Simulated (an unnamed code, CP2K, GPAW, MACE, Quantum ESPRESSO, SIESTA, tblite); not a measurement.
# CsCl-type VRu, displaced supercell (54 atoms) in CP2K, part 2 of 2

Aim: run CsCl-type VRu, displaced supercell (54 atoms) in CP2K and see how near its forces come to a plane-wave reference.

Program: CP2K 2026.2; the method stands at each step. Banners, paths, timers and routine set-up lines are dropped from the logs unmarked, and long logs keep their key lines alone; longer cuts are marked.

So far. Step 2 (PBE, DZVP-MOLOPT-SR, 800/50 Ry, diagonalisation): Forces lie 1.8 % from the reference's. Step 3 (PBE, SZV-MOLOPT-SR, 800/50 Ry, diagonalisation): Against the first run (1.8 %), the force difference from the reference is 25 %, with 540 basis functions against 1404: the smaller basis costs accuracy.

**4. TPSS, PBE potentials, DZVP-MOLOPT-SR, 800/50 Ry, diagonalisation**

Method: Kohn-Sham DFT, TPSS, GTH-PBE pseudopotentials, Gaussian and plane waves, DZVP-MOLOPT-SR-GTH, diagonalisation.

Input file input.inp:

```
&GLOBAL
  PROJECT cell
  RUN_TYPE ENERGY_FORCE
  PRINT_LEVEL LOW
&END GLOBAL
&FORCE_EVAL
  METHOD QS
  STRESS_TENSOR ANALYTICAL
  &DFT
    BASIS_SET_FILE_NAME BASIS_MOLOPT
    POTENTIAL_FILE_NAME GTH_POTENTIALS
    &MGRID
      CUTOFF 800
      REL_CUTOFF 50
      NGRIDS 5
    &END MGRID
    &QS
      EPS_DEFAULT 1.0E-12
    &END QS
    &SCF
      SCF_GUESS ATOMIC
      EPS_SCF 5.0E-06
      MAX_SCF 200
      ADDED_MOS 52
      &DIAGONALIZATION
        ALGORITHM STANDARD
      &END DIAGONALIZATION
      &SMEAR ON
        METHOD FERMI_DIRAC
        ELECTRONIC_TEMPERATURE [K] 580
      &END SMEAR
      &MIXING
        METHOD BROYDEN_MIXING
        ALPHA 0.15
        NBROYDEN 12
      &END MIXING
      &PRINT
        &RESTART OFF
        &END RESTART
      &END PRINT
    &END SCF
    &XC
      &XC_FUNCTIONAL TPSS
      &END XC_FUNCTIONAL
    &END XC
    &PRINT
      &MULLIKEN ON
      &END MULLIKEN
      &HIRSHFELD ON
        SHAPE_FUNCTION DENSITY
      &END HIRSHFELD
      &MO ON
        EIGENVALUES T
        OCCUPATION_NUMBERS T
        MO_INDEX_RANGE 381 404
        &EACH
          QS_SCF 0
        &END EACH
        ADD_LAST NUMERIC
      &END MO
    &END PRINT
  &END DFT
  &SUBSYS
    &CELL
      A 8.97000 0.00000 0.00000
      B 0.00000 8.97000 0.00000
      C 0.00000 0.00000 8.97000
    &END CELL
    &TOPOLOGY
      COORD_FILE_NAME structure.xyz
      COORD_FILE_FORMAT XYZ
    &END TOPOLOGY
    &KIND V
      BASIS_SET DZVP-MOLOPT-SR-GTH-q13
      POTENTIAL GTH-PBE-q13
    &END KIND
    &KIND Ru
      BASIS_SET DZVP-MOLOPT-SR-GTH-q16
      POTENTIAL GTH-PBE-q16
    &END KIND
  &END SUBSYS
  &PRINT
    &FORCES ON
    &END FORCES
    &STRESS_TENSOR ON
    &END STRESS_TENSOR
  &END PRINT
&END FORCE_EVAL
```

Input file structure.xyz:

```xyz
54

[... 54 atom lines left out: the same atoms as in the first run ...]
```

Launch:

```sh
> OMP_NUM_THREADS=1 mpirun -np 4 cp2k.psmp -i input.inp > output.txt
```

Numbers of over 12 decimals in the logs are rounded to 6 here.

Log:

```text
CP2K| version string:                                       CP2K version 2026.2
 CP2K| Input file name                                                 input.inp
 GLOBAL| Basis set file name                                        BASIS_MOLOPT
 GLOBAL| Potential file name                                      GTH_POTENTIALS
[... lines left out ...]
 Number of electrons:                                                        783
[... lines left out ...]
  Step     Update method    Convergence         Total energy    Change
[... lines left out ...]
  *** SCF run converged in    33 steps ***
[... lines left out ...]
  Fermi energy:                                                 0.607602
  Total energy:                                             -4488.464571
  Total energy (extrapolated to T->0):                      -4488.451921
[... lines left out ...]
 MO| E(Fermi):            0.607602 a.u.         16.533696 eV
[... lines left out ...]
 ENERGY| Total FORCE_EVAL ( QS ) energy [hartree]          -4488.464440
[... lines left out ...]
 FORCES|      1 -5.07296048E-03 -4.62929384E-03 -3.77468866E-03   7.83668067E-03
 FORCES|      2 -6.97667620E-03  1.59546046E-02 -1.17544615E-02   2.10093023E-02
 FORCES|      3 -2.14202018E-02  1.56620581E-02  1.32097263E-02   2.96415582E-02
[...]
FORCES|     53  7.37851404E-03 -4.46528428E-03 -8.16037727E-03   1.18732047E-02
 FORCES|     54  1.22527308E-03  1.98767414E-02 -3.87317288E-03   2.02876221E-02
 FORCES| Sum     1.40246922E-04 -4.07344539E-04 -3.26341335E-04
 FORCES| Total atomic force                                       5.40460396E-04
 STRESS| Analytical stress tensor [bar]
 STRESS|                        x                   y                   z
 STRESS|      x       -9.63986992393E+02   2.99443380525E+02   2.02477295205E+03
 STRESS|      y        2.99443380525E+02   4.48404769575E+03   5.07503586381E+02
 STRESS|      z        2.02477295205E+03   5.07503586381E+02   6.42572436311E+03
 STRESS| 1/3 Trace                                             3.31526168882E+03
```

Compared with the plane-wave run:

```yaml
r_m_s_force_component: 0.5657 eV/Å
r_m_s_difference_of_force_components: 24.32 meV/Å
longest_difference_of_force_vectors: 86.69 meV/Å
force_difference_over_r_m_s_force: 4.412 %
slope_of_forces_against_the_reference_s: 1.026
correlation_of_force_components: 0.9994
pressure: 0.3315 GPa
pressure_difference: -5.024 GPa
```

Against the first run (1.8 %), the force difference from the reference is 4.4 %; the model has changed, so this is no error of the program alone.

**5. PBE, DZVP-MOLOPT-SR, 400/50 Ry, diagonalisation**

Method: Kohn-Sham DFT, PBE, GTH-PBE pseudopotentials, Gaussian and plane waves, DZVP-MOLOPT-SR-GTH, diagonalisation.

Changes to input.inp since step 4:

```diff
@@ -12,5 +12,4 @@
     &MGRID
-      CUTOFF 800
+      CUTOFF 400
       REL_CUTOFF 50
-      NGRIDS 5
     &END MGRID
@@ -42,3 +41,3 @@
     &XC
-      &XC_FUNCTIONAL TPSS
+      &XC_FUNCTIONAL PBE
       &END XC_FUNCTIONAL
```

structure.xyz is that of step 4.

Log:

```text
CP2K| version string:                                       CP2K version 2026.2
 CP2K| Input file name                                                 input.inp
 GLOBAL| Basis set file name                                        BASIS_MOLOPT
 GLOBAL| Potential file name                                      GTH_POTENTIALS
 GLOBAL| Run type                                                   ENERGY_FORCE
 GLOBAL| Total number of message passing processes                             4
 GLOBAL| Number of threads for this process                                    1
[... lines left out ...]
                        Smear method:                                FERMI_DIRAC
[... lines left out ...]
 Number of electrons:                                                        783
[... lines left out ...]
  Step     Update method    Convergence         Total energy    Change
[... lines left out ...]
  *** SCF run converged in    29 steps ***
[... lines left out ...]
  Fermi energy:                                                 0.606732
  Total energy:                                             -4490.237947
  Total energy (extrapolated to T->0):                      -4490.225125
[... lines left out ...]
 MO| E(Fermi):            0.606732 a.u.         16.510028 eV
[... lines left out ...]
     54       Ru     2      16.000         15.935                         0.065
  Total Charge                                                           -0.000
 !-----------------------------------------------------------------------------!
 ENERGY| Total FORCE_EVAL ( QS ) energy [hartree]          -4490.238046
 FORCES| Atomic forces [hartree/bohr]
 FORCES|   Atom     x               y               z               |f|
 FORCES|      1 -5.22932746E-03 -4.29746211E-03 -3.79101810E-03   7.75795491E-03
 FORCES|      2 -6.75064220E-03  1.56050451E-02 -1.16022131E-02   2.05839732E-02
 FORCES|      3 -2.09341230E-02  1.50435330E-02  1.25322244E-02   2.86636013E-02
[...]
FORCES|     53  6.03915800E-03 -3.88708396E-03 -8.55434272E-03   1.11694955E-02
 FORCES|     54  1.35235613E-03  1.89040301E-02 -3.37489458E-03   1.92504840E-02
 FORCES| Sum     9.71718531E-04 -2.87135923E-03 -1.31119766E-03
 FORCES| Total atomic force                                       3.30275340E-03
 STRESS| Analytical stress tensor [bar]
 STRESS|                        x                   y                   z
 STRESS|      x        4.59622522031E+04   3.51160955476E+02   1.96986270068E+03
 STRESS|      y        3.51160955476E+02   5.12945045036E+04   5.16312457922E+02
 STRESS|      z        1.96986270068E+03   5.16312457922E+02   5.30831989078E+04
 STRESS| 1/3 Trace                                             5.01133185382E+04
```

Hardware: 4 MPI ranks.

Compared with the plane-wave run:

```yaml
r_m_s_force_component: 0.55 eV/Å
r_m_s_difference_of_force_components: 17.12 meV/Å
longest_difference_of_force_vectors: 58.72 meV/Å
force_difference_over_r_m_s_force: 3.106 %
slope_of_forces_against_the_reference_s: 0.9974
correlation_of_force_components: 0.9995
pressure: 5.011 GPa
pressure_difference: -0.3438 GPa
energy_less_the_same_level_run_s: 0.1313 meV/atom
r_m_s_force_difference_from_the_same_level_run: 14.16 meV/Å
```

This is a coarse setting, run to see what it loses.

Against the first run (1.8 %), the force difference from the reference is 3.1 %: the grid matters here.

**6. GFN1-xTB, diagonalisation**

Method: GFN1-xTB tight binding (the program's own implementation), diagonalisation.

Input file input.inp:

```
&GLOBAL
  PROJECT cell
  RUN_TYPE ENERGY_FORCE
  PRINT_LEVEL LOW
&END GLOBAL
&FORCE_EVAL
  METHOD QS
  STRESS_TENSOR ANALYTICAL
  &DFT
    &QS
      METHOD XTB
      &XTB
        GFN_TYPE 1
        DO_EWALD T
        CHECK_ATOMIC_CHARGES F
      &END XTB
    &END QS
    &SCF
      SCF_GUESS ATOMIC
      EPS_SCF 1.0E-06
      MAX_SCF 200
      ADDED_MOS 40
      &DIAGONALIZATION
        ALGORITHM STANDARD
      &END DIAGONALIZATION
      &SMEAR ON
        METHOD FERMI_DIRAC
        ELECTRONIC_TEMPERATURE [K] 580
      &END SMEAR
      &MIXING
        METHOD BROYDEN_MIXING
        ALPHA 0.15
        NBROYDEN 8
      &END MIXING
      &PRINT
        &RESTART OFF
        &END RESTART
      &END PRINT
    &END SCF
    &PRINT
      &MULLIKEN ON
      &END MULLIKEN
    &END PRINT
  &END DFT
  &SUBSYS
    &CELL
      A 8.97000 0.00000 0.00000
      B 0.00000 8.97000 0.00000
      C 0.00000 0.00000 8.97000
    &END CELL
    &TOPOLOGY
      COORD_FILE_NAME structure.xyz
      COORD_FILE_FORMAT XYZ
    &END TOPOLOGY
  &END SUBSYS
  &PRINT
    &FORCES ON
    &END FORCES
    &STRESS_TENSOR ON
    &END STRESS_TENSOR
  &END PRINT
&END FORCE_EVAL
```

structure.xyz is that of step 5.

Launch:

```sh
> OMP_NUM_THREADS=1 cp2k.psmp -i input.inp > output.txt
```

Log:

```text
CP2K| version string:                                       CP2K version 2026.2
 CP2K| Input file name                                                 input.inp
 GLOBAL| Basis set file name                                           BASIS_SET
 GLOBAL| Potential file name                                           POTENTIAL
 GLOBAL| Run type                                                   ENERGY_FORCE
 GLOBAL| Total number of message passing processes                             1
 GLOBAL| Number of threads for this process                                    1
                  #####   #####        #          ####### ######
                 #     # #     #      #              #    #     #
                 #     # #           #    ##   ##    #    #     #
[... lines left out ...]
                        Smear method:                                FERMI_DIRAC
[... lines left out ...]
 Number of electrons:                                                        351
[... lines left out ...]
  Step     Update method      Convergence         Total energy    Change
[... lines left out ...]
     2 Mixing/Diag.0.15E+00    30.13721176       215.0789736082  2.42E+02
     3 Broy./Diag. 0.15E+00    60.62395944        59.9255350210 -1.55E+02
     4 Broy./Diag. 0.15E+00    68.89944983       204.3952207219  1.44E+02
     5 Broy./Diag. 0.15E+00    32.14021650       -25.7213392314 -2.30E+02
[... lines left out ...]
   199 Broy./Diag. 0.15E+00     9.39139793        64.2427312549 -3.52E+01
   200 Broy./Diag. 0.15E+00    26.90809891        74.0926443571  9.85E+00
  Leaving inner SCF loop after reaching   200 steps.
  Core Hamiltonian energy:                                    384.806817
  Repulsive potential energy:                                   0.520421
  Electronic energy:                                          990.106979
  DFTB3 3rd order energy:                                   -1300.523311
  Dispersion energy:                                           -0.814813
  Correction for halogen bonding:                               0.000000
  Electronic entropic energy:                                  -0.00358067
  Fermi energy:                                                -0.165574
  Total energy:                                                74.092644
  Total energy (extrapolated to T->0):                         74.094435
 *   ___                                                                       *
 *  /   \                                                                      *
 * [ABORT]                                                                     *
 *  \___/     SCF run NOT converged. To continue the calculation regardless,   *
 *    |             please set the keyword IGNORE_CONVERGENCE_FAILURE.         *
 *  O/|                                                                        *
 * /| |                                                                        *
```

The run stopped without converging, so its numbers are no property of the system.

**7. The ladder**

Differences are against the plane-wave reference, forces as r.m.s. over components; share is that over the reference's r.m.s. force, slope the least-squares factor from reference forces to these. Total energies of different programs have different zeros and aren't compared.

```tsv
run	Δ force, r.m.s. (meV/Å)	share (%)	slope	Δ pressure (GPa)	cores
reference	-	-	-	-	4
CP2K PBE, DZVP-MOLOPT-SR, 800/50 Ry, diagonalisation	9.88	1.79	0.998	-0.339	4
CP2K PBE, SZV-MOLOPT-SR, 800/50 Ry, diagonalisation (coarse)	140	25.5	0.919	9.77	2
CP2K TPSS, PBE potentials, DZVP-MOLOPT-SR, 800/50 Ry, diagonalisation	24.3	4.41	1.026	-5.02	4
CP2K PBE, DZVP-MOLOPT-SR, 400/50 Ry, diagonalisation (coarse)	17.1	3.11	0.997	-0.344	4
```

Rows marked coarse were listed beforehand as settings not expected to be converged; some can still land near the reference.

Mean charges by element (e), by run and scheme:

```tsv
run	scheme	V	Ru
CP2K PBE, DZVP-MOLOPT-SR, 800/50 Ry, diagonalisation	Mulliken	-0.14	+0.14
CP2K PBE, DZVP-MOLOPT-SR, 800/50 Ry, diagonalisation	Hirshfeld	-0.06	+0.06
CP2K TPSS, PBE potentials, DZVP-MOLOPT-SR, 800/50 Ry, diagonalisation	Mulliken	-0.24	+0.24
CP2K TPSS, PBE potentials, DZVP-MOLOPT-SR, 800/50 Ry, diagonalisation	Hirshfeld	-0.06	+0.06
```

Within one program, basis, potentials and functional, energies share a zero. Each run against its twin at the usual cutoff or grid and solver:

```tsv
run	twin	Δ energy (meV/atom)	Δ force, r.m.s. (meV/Å)
CP2K PBE, DZVP-MOLOPT-SR, 400/50 Ry, diagonalisation	DZVP-MOLOPT-SR, 800/50 Ry, diagonalisation	0.131	14.2
```

**8. What came out**

| Property | Result |
| --- | --- |
| nearest in forces | CP2K PBE, DZVP-MOLOPT-SR, 800/50 Ry, diagonalisation, 1.8 % |

What this shows: The PBE run in local orbitals, coarse settings apart, differs by 1.8 % (CP2K PBE, DZVP-MOLOPT-SR, 800/50 Ry, diagonalisation); basis, grid and potentials can all enter. Rows with another functional or a dispersion term differ by 4.4 % (CP2K TPSS, PBE potentials, DZVP-MOLOPT-SR, 800/50 Ry, diagonalisation), which mixes the change of model with differences of basis and potentials, some of them made for another functional. Runs with settings chosen to be coarse differ by 3.1 % (CP2K PBE, DZVP-MOLOPT-SR, 400/50 Ry, diagonalisation) to 25 % (CP2K PBE, SZV-MOLOPT-SR, 800/50 Ry, diagonalisation), their programs' other errors included. In pressure, CP2K PBE, SZV-MOLOPT-SR, 800/50 Ry, diagonalisation misses by +9.8 GPa, at the same functional. Charges hang on scheme and program or settings: among these rows the mean for V runs from -0.24 to -0.06 e. The electron count is odd in these runs, and they have no spin polarisation, so the unpaired electron is spread evenly over both spins. The reference's pressure of 5.4 GPa belongs to a cell and atoms that aren't relaxed at this level. The electron count is odd and the run has no spin polarisation, so levels at the top are partly filled by construction. The electronic-structure runs sample only Γ, in a cell whose shortest periodic width is 9 Å, which is coarse for a cell with partly filled levels.

[Also dropped from logs without a mark: logging warnings of Python, and SIESTA's first energy breakdown and zero terms.]

[Logs are printed without paths, hosts, clocks, repeated set-up lines and the standing remarks that a program may print on its own settings, such as how far it seeks lower states.]

[Hosts, paths, dates, database ids (printed as entryN), source tags and the programs' standing remarks are cut or masked in the printed files.]

[This study's Quantum ESPRESSO runs used version 7.5.]
